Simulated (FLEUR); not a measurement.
# Mn3AgN: anisotropy by force theorems

Wanted: anisotropy for Mn3AgN, with the cost of each step.

Method: LDA (VWN); all-electron FLAPW, Dirac cores, scalar-relativistic bands, in FLEUR MaX-R8.1.

## Step 1: The starting structure

It takes space group Pm-3m (No. 221, cubic). Conventional cell: a = 4.020 Å, b = 4.020 Å, c = 4.020 Å, α = 90.00°, β = 90.00°, γ = 90.00°. Mn has 2 N at 2.01 Å nearest. Ag has 12 Mn at 2.84 Å nearest. N has 6 Mn at 2.01 Å nearest. Farther neighbours and most contacts between anions are not listed.

As a file:

```xyz
5
Lattice="4.0195 0.0000 0.0000 0.0000 4.0195 0.0000 0.0000 0.0000 4.0195" Properties=species:S:1:pos:R:3 pbc="T T T"
Mn    0.0000    2.0097    2.0097
Mn    2.0097    0.0000    2.0097
Mn    2.0097    2.0097    0.0000
Ag    0.0000    0.0000    0.0000
N     2.0097    2.0097    2.0097
```

## Step 2: The magnetic state

The force theorems are single passes in this state's potential, so it has to be converged first.

No symmetry is used, so that later steps may turn the spins freely; k and −k are joined. inpgen writes inp.xml from crystal.txt; cutoffs, mixing, functional, smearing and local orbitals are then set in the file. The k list scf (kpts.xml, not shown) is a Γ-centred 6×6×6 mesh; where the ranks do not divide the number of points, some are split in two of half the weight.

The input, inp.xml:

```
<?xml version="1.0" encoding="UTF-8" standalone="no"?>
<fleurInput fleurInputVersion="0.39">
   <comment>
      Mn3AgN
   </comment>
   <calculationSetup>
      <cutoffs Kmax="4.4" Gmax="13.2" GmaxXC="13.2" numbands="0"/>
      <scfLoop itmax="90" minDistance="0.00002" maxIterBroyd="15" imix="Anderson" alpha="0.05" precondParam="0.0" spinf="2.0" sdNocoIR="T"/>
      <coreElectrons ctail="F" frcor="F" kcrel="0" coretail_lmax="0"/>
      <xcFunctional name="vwn" relativisticCorrections="F"/>
      <magnetism jspins="2" l_noco="F" l_ss="F">
         <qss>0.0 0.0 0.0</qss>
         <mtNocoParams l_mperp="F" l_mtNocoPot="F" l_relaxSQA="F" mag_mixing_scheme="0" mix_RelaxWeightOffD="1.0" l_constrained="F" mix_constr="1.0"/>
         <sourceFreeMag l_sourceFree="F" l_scaleMag="F" mag_scale="1.0"/>
      </magnetism>
      <soc l_soc="F" theta="0.0" phi="0.0" spav="F"/>
      <expertModes spex="0" secvar="F"/>
      <geometryOptimization l_f="F" forcealpha="1.0" forcemix="BFGS" epsdisp="0.00001" epsforce="0.00001"/>
      <ldaU l_linMix="F" mixParam="0.05" spinf="1.0"/>
   </calculationSetup>
   <cell>
      <bzIntegration valenceElectrons="67.0" mode="hist" fermiSmearingEnergy="0.00110248">
         <kPointListSelection listName="scf"/>
         <xi:include xmlns:xi="http://www.w3.org/2001/XInclude" href="kpts.xml"> </xi:include>
      </bzIntegration>
      <xi:include xmlns:xi="http://www.w3.org/2001/XInclude" href="sym.xml"> </xi:include>
      <bulkLattice scale="1.0">
         <bravaisMatrix>
            <row-1>    7.5957541578296990     0.0000000000000000     0.0000000000000000</row-1>
            <row-2>    0.0000000000000000     7.5957541578296990     0.0000000000000000</row-2>
            <row-3>    0.0000000000000000     0.0000000000000000     7.5957541578296990</row-3>
         </bravaisMatrix>
      </bulkLattice>
   </cell>
   <atomSpecies>
      <species name="Manganese 3.501" element="Mn" atomicNumber="25">
         <mtSphere radius="2.37" gridPoints="783" logIncrement="0.016"/>
         <atomicCutoffs lmax="8" lnonsphr="6"/>
         <electronConfig flipSpins="F">
            <coreConfig>(1s1/2) (2s1/2) (2p1/2) (2p3/2)</coreConfig>
            <valenceConfig>(3s1/2) (3p1/2) (3p3/2) (4s1/2) (3d3/2) (3d5/2)</valenceConfig>
            <stateOccupation state="(3d3/2)" spinUp="1.2505" spinDown="0.7495"/>
            <stateOccupation state="(3d5/2)" spinUp="3.0" spinDown="0.0"/>
         </electronConfig>
         <energyParameters s="4" p="4" d="3" f="4"/>
         <lo type="SCLO" l="0" n="3" eDeriv="0"/>
         <lo type="SCLO" l="1" n="3" eDeriv="0"/>
      </species>
      <species name="Silver (Ag)" element="Ag" atomicNumber="47">
         <mtSphere radius="2.8" gridPoints="925" logIncrement="0.014"/>
         <atomicCutoffs lmax="10" lnonsphr="8"/>
         <electronConfig flipSpins="F">
            <coreConfig>(1s1/2) (2s1/2) (2p1/2) (2p3/2) (3s1/2) (3p1/2) (3p3/2) (4s1/2) (3d3/2) (3d5/2)</coreConfig>
            <valenceConfig>(4p1/2) (4p3/2) (5s1/2) (4d3/2) (4d5/2)</valenceConfig>
            <stateOccupation state="(5s1/2)" spinUp="0.500000" spinDown="0.500000"/>
         </electronConfig>
         <energyParameters s="5" p="5" d="4" f="4"/>
         <lo type="SCLO" l="1" n="4" eDeriv="0"/>
      </species>
      <species name="Nitrogen (N)" element="N" atomicNumber="7">
         <mtSphere radius="1.34" gridPoints="443" logIncrement="0.023"/>
         <atomicCutoffs lmax="6" lnonsphr="4"/>
         <electronConfig flipSpins="F">
            <coreConfig>(1s1/2)</coreConfig>
            <valenceConfig>(2s1/2) (2p1/2) (2p3/2)</valenceConfig>
            <stateOccupation state="(2p1/2)" spinUp="0.500000" spinDown="0.500000"/>
            <stateOccupation state="(2p3/2)" spinUp="1.000000" spinDown="1.000000"/>
         </electronConfig>
         <energyParameters s="2" p="2" d="3" f="4"/>
      </species>
   </atomSpecies>
   <atomGroups>
      <atomGroup species="Manganese 3.501">
         <relPos label="                   1">.0000000000 1.000/2.000 1.000/2.000</relPos>
         <force calculate="T" relaxXYZ="TTT"/>
         <nocoParams  alpha="0.0" beta="0.0"/>
      </atomGroup>
      <atomGroup species="Manganese 3.501">
         <relPos label="                   2">1.000/2.000 .0000000000 1.000/2.000</relPos>
         <force calculate="T" relaxXYZ="TTT"/>
         <nocoParams  alpha="0.0" beta="0.0"/>
      </atomGroup>
      <atomGroup species="Manganese 3.501">
         <relPos label="                   3">1.000/2.000 1.000/2.000 .0000000000</relPos>
         <force calculate="T" relaxXYZ="TTT"/>
         <nocoParams  alpha="0.0" beta="0.0"/>
      </atomGroup>
      <atomGroup species="Silver (Ag)">
         <relPos label="                   4">.0000000000 .0000000000 .0000000000</relPos>
         <force calculate="T" relaxXYZ="TTT"/>
         <nocoParams  alpha="0.0" beta="0.0"/>
      </atomGroup>
      <atomGroup species="Nitrogen (N)">
         <relPos label="                   5">1.000/2.000 1.000/2.000 1.000/2.000</relPos>
         <force calculate="T" relaxXYZ="TTT"/>
         <nocoParams  alpha="0.0" beta="0.0"/>
      </atomGroup>
   </atomGroups>
   <output dos="F" band="F" slice="F">
      <bandDOS minEnergy="-.5*Htr" maxEnergy="0.5*Htr" sigma="0.015" storeEVData="T"/>
      <plotting iplot="0" polar="F">
         <plot TwoD="T" vec1="  1.0  0.0  0.0" vec2="  0.0  1.0  0.0" vec3="  0.0  0.0  1.0" zero="  0.0  0.0  0.0" file="plot"/>
      </plotting>
      <moessbauerParams electricFieldGradient="F" isomerShift="F" coreHyperfine="F" valenceHyperfine="F"/>
   </output>
</fleurInput>
```

The input, crystal.txt:

```
Mn3AgN
&input film=F cartesian=F /
4.01950000000  0.00000000000  0.00000000000
0.00000000000  4.01950000000  0.00000000000
0.00000000000  0.00000000000  4.01950000000
1.8897261246
1.0 1.0 1.0

5
25 0.00000000000  0.50000000000  0.50000000000 : 3.501
25 0.50000000000  0.00000000000  0.50000000000 : 3.501
25 0.50000000000  0.50000000000  0.00000000000 : 3.501
47 0.00000000000  0.00000000000  0.00000000000
7 0.50000000000  0.50000000000  0.50000000000

&kpt div1=6 div2=6 div3=6 gamma=T /
```

Started as:

```console
$ OMP_NUM_THREADS=1 inpgen -f crystal.txt -nosym -noco > inpgen.log  # inp.xml is then edited as shown
$ OMP_NUM_THREADS=1 mpirun -n 4 fleur_MPI > fleur.log
```

The log of the run:

```text
Welcome to FLEUR        (www.flapw.de)
      MaX-Release 8.1          (www.max-centre.eu)

 ========== k-point set info ==========
 Selected k-point list: scf
 k-point list type: mesh
 0 x 0 x 0
 Number of k points: 112

 ------------Calculation Setup---------------------------
 Number of MPI-tasks      :            4
 Number of PE/node        :            4
 Number of OMP-threads    :            1
 k-points in parallel     :            4
 pe's per k-point         :            1
 No of k-point loops      :           28
 Eigenvalue solver        :       lapack
 Number of basis functions:          678
 Approximate size of matrices (H+S) per k-point:         0.014 GB
 --------------------------------------------------------
 Complex matrix made real
 Complex matrix made real
 Iteration:     1   Distance:      30.00186234 me/bohr^3
 Iteration:     2   Distance:      19.43524790 me/bohr^3
 Iteration:     3   Distance:      11.98161006 me/bohr^3
 Iteration:     4   Distance:       8.07882427 me/bohr^3
 Iteration:     5   Distance:       5.85802355 me/bohr^3
 Iteration:     6   Distance:       5.28035842 me/bohr^3
 Iteration:     7   Distance:       1.67262176 me/bohr^3
 Iteration:     8   Distance:       1.05114734 me/bohr^3
 Iteration:     9   Distance:       0.61236138 me/bohr^3
 Iteration:    10   Distance:       0.51909540 me/bohr^3
 Iteration:    11   Distance:       0.14773066 me/bohr^3
 Iteration:    12   Distance:       0.14526213 me/bohr^3
 Iteration:    13   Distance:       0.06159285 me/bohr^3
 Iteration:    14   Distance:       0.05814317 me/bohr^3
 Iteration:    15   Distance:       0.02452742 me/bohr^3
 Iteration:    16   Distance:       0.02395629 me/bohr^3
 Iteration:    17   Distance:       0.02157825 me/bohr^3
 Iteration:    18   Distance:       0.00781619 me/bohr^3
 Iteration:    19   Distance:       0.00569805 me/bohr^3
 Iteration:    20   Distance:       0.00423476 me/bohr^3
 Iteration:    21   Distance:       0.00254416 me/bohr^3
 Iteration:    22   Distance:       0.00342824 me/bohr^3
 Iteration:    23   Distance:       0.00105449 me/bohr^3
 Iteration:    24   Distance:       0.00027822 me/bohr^3
 Iteration:    25   Distance:       0.00022375 me/bohr^3
 Iteration:    26   Distance:       0.00004931 me/bohr^3
 Iteration:    27   Distance:       0.00000793 me/bohr^3

 ********************************************************************
 Run finished successfully
 Stop message:
   all done
 ********************************************************************

--- out.xml (last complete iteration) ---
<iteration numberForCurrentRun="   27" overallNumber="   27">
         [... left out ...]
         <bandgap value="0.0000000010" units="eV"/>
         <sumValenceSingleParticleEnergies value="-41.3537498370" units="Htr"/>
         <FermiEnergy value="0.3750532765" units="Htr"/>
         <valenceDensity>
            <mtCharges spin="1">
               <mtCharge atomType="1" total="8.5159880" s="1.1621792" p="3.1803208" d="4.1407159" f="0.0243873"/>
               <mtCharge atomType="2" total="8.5159881" s="1.1621792" p="3.1803208" d="4.1407159" f="0.0243873"/>
               <mtCharge atomType="3" total="8.5159891" s="1.1621792" p="3.1803209" d="4.1407168" f="0.0243873"/>
               <mtCharge atomType="4" total="8.3391695" s="0.2906737" p="3.2765077" d="4.7346651" f="0.0262724"/>
               <mtCharge atomType="5" total="1.4842126" s="0.4980848" p="0.9771152" d="0.0080157" f="0.0008707"/>
            </mtCharges>
            <mtCharges spin="2">
               <mtCharge atomType="1" total="5.3299650" s="1.1482902" p="3.1731179" d="0.9788107" f="0.0216869"/>
               <mtCharge atomType="2" total="5.3299650" s="1.1482902" p="3.1731179" d="0.9788107" f="0.0216869"/>
               <mtCharge atomType="3" total="5.3299636" s="1.1482902" p="3.1731179" d="0.9788093" f="0.0216870"/>
               <mtCharge atomType="4" total="8.3175418" s="0.3556285" p="3.3680579" d="4.5793662" f="0.0110525"/>
               <mtCharge atomType="5" total="1.5509266" s="0.5085652" p="1.0369750" d="0.0051146" f="0.0002362"/>
            </mtCharges>
            <spinDependentCharge spin="1" total="38.3486600" interstitial="2.9773127" mtSpheres="35.3713473"/>
            <spinDependentCharge spin="2" total="28.6513400" interstitial="2.7929780" mtSpheres="25.8583620"/>
            <totalCharge value="67.0000000000"/>
         </valenceDensity>
         [... left out ...]
         <allElectronCharges>
            <spinDependentCharge spin="1" total="69.3486600" interstitial="2.9774056" mtSpheres="66.3712544"/>
            <spinDependentCharge spin="2" total="59.6513400" interstitial="2.7930718" mtSpheres="56.8582682"/>
            <totalCharge value="129.0000000017"/>
         </allElectronCharges>
         <magneticMomentsInMTSpheres units="muBohr">
            <globalMagMoment atomType="1" vec="0.00000   0.00000   3.18602"/>
            <localMagMoment atomType="1" vec="0.00000   0.00000   3.18602"/>
            <globalMagMoment atomType="2" vec="0.00000   0.00000   3.18602"/>
            <localMagMoment atomType="2" vec="0.00000   0.00000   3.18602"/>
            <globalMagMoment atomType="3" vec="0.00000   0.00000   3.18603"/>
            <localMagMoment atomType="3" vec="0.00000   0.00000   3.18603"/>
            <globalMagMoment atomType="4" vec="0.00000   0.00000   0.02163"/>
            <localMagMoment atomType="4" vec="0.00000   0.00000   0.02163"/>
            <globalMagMoment atomType="5" vec="0.00000   0.00000  -0.06671"/>
            <localMagMoment atomType="5" vec="0.00000   0.00000  -0.06671"/>
         </magneticMomentsInMTSpheres>
         <moessbauerParams unitsHFF="kG" unitsIS="e/bohr^3" unitsEFG="Htr/bohr^2">
         </moessbauerParams>
         <totalEnergy value="    -8836.4958809970" units="Htr">
            <sumOfEigenvalues value="    -5210.5034053585">
               <coreElectrons value="-5169.1496555215"/>
               <valenceElectrons value="-41.3537498370"/>
            </sumOfEigenvalues>
            <densityCoulombPotentialIntegral value="-13933.5329626954"/>
            <densityEffectivePotentialIntegral value="-14332.9597806228"/>
            <chargeDenXCDenIntegral value="-301.5609560807"/>
            <FockExchangeEnergyValence value="0.0000000000"/>
            <FockExchangeEnergyCore value="0.0000000000"/>
            <atomTypeDependentContributions atomType="1">
               <electronNucleiInteractionDifferentMTs value="1379.5107165750"/>
               <MadelungTerm value="-10.4480934515"/>
            </atomTypeDependentContributions>
            <atomTypeDependentContributions atomType="2">
               <electronNucleiInteractionDifferentMTs value="1379.5107165725"/>
               <MadelungTerm value="-10.4480934521"/>
            </atomTypeDependentContributions>
            <atomTypeDependentContributions atomType="3">
               <electronNucleiInteractionDifferentMTs value="1379.5107158285"/>
               <MadelungTerm value="-10.4480939251"/>
            </atomTypeDependentContributions>
            <atomTypeDependentContributions atomType="4">
               <electronNucleiInteractionDifferentMTs value="6441.8552238794"/>
               <MadelungTerm value="-13.0664510363"/>
            </atomTypeDependentContributions>
            <atomTypeDependentContributions atomType="5">
               <electronNucleiInteractionDifferentMTs value="60.4934638508"/>
               <MadelungTerm value="-5.3332502615"/>
            </atomTypeDependentContributions>
            <tkbTimesEntropy value="0.0004087112"/>
            <freeEnergy value="-8836.4962897082"/>
            <extrapolationTo0K value="-8836.4960853526"/>
         </totalEnergy>
         <densityConvergence units="me/bohr^3">
            <chargeDensity spin="1" distance="0.0000051328"/>
            <chargeDensity spin="2" distance="0.0000044311"/>
            <overallChargeDensity distance="0.0000053967"/>
            <spinDensity distance="0.0000079270"/>
         </densityConvergence>
      </iteration>
```

Elapsed: 11 min, on 4 MPI ranks of Arm Neoverse V1, shared host; peak memory 1.1 GiB.

Spin moment in the muffin-tin sphere by atom:

```tsv
atom	spin moment in the muffin-tin sphere (μB)
Mn1	3.19
Mn2	3.19
Mn3	3.19
Ag4	0.02
N5	-0.07
```

Read from the output:

```
free energy                                                       : -240453.3136 eV
program's band gap on this mesh (in a metal only a level spacing) : 1.00e-9 eV
magnetization                                                     : 9.697 μB
final state                                                       : ferromagnetic, with opposed induced moments
```

After 27 cycles the largest moment stands at 3.19 μB.

## Step 3: Energy against the direction of the moments, rung 1

Anisotropy is a small difference, so it is taken from sums over occupied states at a frozen potential, where most errors cancel.

One pass with spin–orbit coupling for each direction, from the saved density. Inversion lets half of the mesh serve, which the program's warning doesn't know. The k list mae (kpts.xml, not shown) is a Γ-centred 11×11×11 mesh.

inp.xml: that of step 2 with these lines changed.

```diff
@@ -6,4 +6,4 @@
    <calculationSetup>
-      <cutoffs Kmax="4.4" Gmax="13.2" GmaxXC="13.2" numbands="0"/>
-      <scfLoop itmax="90" minDistance="0.00002" maxIterBroyd="15" imix="Anderson" alpha="0.05" precondParam="0.0" spinf="2.0" sdNocoIR="T"/>
+      <cutoffs Kmax="4.4" Gmax="13.2" GmaxXC="13.2" numbands="107"/>
+      <scfLoop itmax="1" minDistance="0.00002" maxIterBroyd="15" imix="Anderson" alpha="0.05" precondParam="0.0" spinf="2.0" sdNocoIR="T"/>
       <coreElectrons ctail="F" frcor="F" kcrel="0" coretail_lmax="0"/>
@@ -15,3 +15,3 @@
       </magnetism>
-      <soc l_soc="F" theta="0.0" phi="0.0" spav="F"/>
+      <soc l_soc="T" theta="0.0" phi="0.0" spav="F"/>
       <expertModes spex="0" secvar="F"/>
@@ -22,3 +22,3 @@
       <bzIntegration valenceElectrons="67.0" mode="hist" fermiSmearingEnergy="0.00110248">
-         <kPointListSelection listName="scf"/>
+         <kPointListSelection listName="mae"/>
          <xi:include xmlns:xi="http://www.w3.org/2001/XInclude" href="kpts.xml"> </xi:include>
@@ -105,2 +105,5 @@
    </output>
+   <forceTheorem>
+      <MAE theta="0.0 0.9553166 1.5707963" phi="0.0 0.7853982 0.7853982"/>
+   </forceTheorem>
 </fleurInput>
```

Started as:

```console
$ OMP_NUM_THREADS=1 mpirun -n 4 fleur_MPI -warn_only > fleur.log
```

The log of the run:

```text
[banner, memory and clock lines left out]
Welcome to FLEUR        (www.flapw.de)
      MaX-Release 8.1          (www.max-centre.eu)
************FLEUR-Warning*****************
Error message: k-point set is not compatible to missing time-reversal symmetry in calculation.
Error occurred in subroutine: gen_bz
Error from PE:0/4
Other PEs with error messages:
     1-k-point set is not compatible to missing time-reversal symmetry in calculation.
     2-k-point set is not compatible to missing time-reversal symmetry in calculation.
     3-k-point set is not compatible to missing time-reversal symmetry in calculation.
*****************************************

 ========== k-point set info ==========
 Selected k-point list: mae
 k-point list type: mesh
 0 x 0 x 0
 Number of k points: 668

************FLEUR-Warning*****************
Error message: k-point set is not compatible to missing time-reversal symmetry in calculation.
Error occurred in subroutine: gen_bz
Error from PE:1/4
Other PEs with error messages:
     2-k-point set is not compatible to missing time-reversal symmetry in calculation.
     3-k-point set is not compatible to missing time-reversal symmetry in calculation.
*****************************************
 [... set-up left out ...]
 ********************************************************************
 Run finished successfully
 Stop message:
   Forcetheorem MAE
 ********************************************************************

--- out.xml (force theorem) ---
<Forcetheorem_MAE Angles="3" units="Htr">
            <Angle theta="0.0000000" phi="0.0000000" ev-sum="-41.359098535"/>
            <Angle theta="0.9553166" phi="0.7853982" ev-sum="-41.359098541"/>
            <Angle theta="1.5707963" phi="0.7853982" ev-sum="-41.359098540"/>
         </Forcetheorem_MAE>
```

The job ended after 8.7 min (4 MPI ranks; peak memory 3.5 GiB).

Anisotropy energies, by row:

```tsv
axis	x	y	z	band energy less the first axis' (meV a cell)
[001]	0	0	1	0
[111]	0.5774	0.5774	0.5774	-1.63e-4
[110]	0.7071	0.7071	0	-1.36e-4
```

Indices are those of the standard conventional cell; x, y, z give the same directions in the axes of the input.

[end of part 1 of 2]

[Logs and program files are shortened in this print: banners, set-up blocks, solver, clock and traceback lines can be left out without a mark of their own.]

[Logs are printed without paths, hosts, clocks, repeated set-up lines and the standing remarks that a program may print on its own settings, such as how far it seeks lower states.]

[Hosts, paths, dates, database ids (printed as entryN), source tags and the programs' standing remarks are cut or masked in the printed files.]

[Where a cell is said to come from a database of computed structures, the database is the Materials Project.]
